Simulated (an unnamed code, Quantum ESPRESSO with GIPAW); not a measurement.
# Nb2O5: reducing one 17O shielding tensor by hand

A GIPAW calculation (PBEsol, plane-wave PAW, Quantum ESPRESSO with GIPAW in a patched development version; no macroscopic shape term) gives this shielding tensor, in ppm and Cartesian axes, for one O site of Nb2O5 (atom 8; bound to Nb2; site symmetry m):

```
   -347.09        0.00     -257.80
      0.00     -324.68        0.00
   -335.61        0.00     -441.58
```

The cell is the P2_1/m form of a database entry, atoms relaxed, static and at 0 K.

**Task.** Find the isotropic shielding, the principal values, span and skew, and the reduced anisotropy and asymmetry.

1. The isotropic value is a third of the trace: (-347.09 − 324.68 − 441.58) / 3 = -371.1 ppm.

2. Line positions depend to first order on the symmetric part alone, (σ + σᵀ)/2. The antisymmetric part, at most 38.9 ppm here, drops out. Less the isotropic value, the symmetric part is

```
     24.03        0.00     -296.71
      0.00       46.44        0.00
   -296.71        0.00      -70.46
```

3. For this traceless matrix D, let p = tr(D²)/6 = 30628 and q = det(D)/2 = -2083308. With φ = arccos(q / p^(3/2)) / 3 = 37.62°, the eigenvalues are 2√p cos(φ + 120°·m): 277.2, 46.4 and -323.7. So σ11 = -694.8, σ22 = -324.7 and σ33 = -93.9 ppm.

4. Span Ω = σ33 − σ11 = 600.9 ppm. Skew κ = 3(σ_iso − σ22)/Ω = -0.23.

5. In the Haeberlen order, zz is the value farthest from σ_iso (-694.8), yy the nearest (-324.7). The reduced anisotropy is σ_zz − σ_iso = -323.7 ppm and η = (σ_yy − σ_xx)/(σ_zz − σ_iso) = 0.71.

6. From the shielding alone, a static powder pattern of a rigid site is 600.9 ppm wide, with its peak 230.8 ppm from the most shielded edge; the quadrupolar coupling of this nucleus reshapes it and can swamp it.

Wall times in the study that this comes from, which may hold more runs than are used here (PBEsol, Nb2O5, 14 atoms, k-mesh 4×6×3, cutoff 55 Ry), all on 8 MPI ranks of Arm Neoverse V2, shared host:

| program | run | wall time |
| --- | --- | --- |
| Quantum ESPRESSO | SCF | 4.1 min |
| Quantum ESPRESSO's gipaw.x | NMR shieldings | 21 min |

Each time is that of one step. Some steps read the files of earlier runs, which need not all be listed here.

[Banner, clock, file and message-heading lines were taken out of the pw.x and gipaw.x logs.]

[Logs are printed without paths, hosts, clocks, repeated set-up lines and the standing remarks that a program may print on its own settings, such as how far it seeks lower states.]

[Hosts, paths, dates, database ids (printed as entryN), source tags and the programs' standing remarks are cut or masked in the printed files.]

[This study's Quantum ESPRESSO runs used a patched development version (8.0dev).]
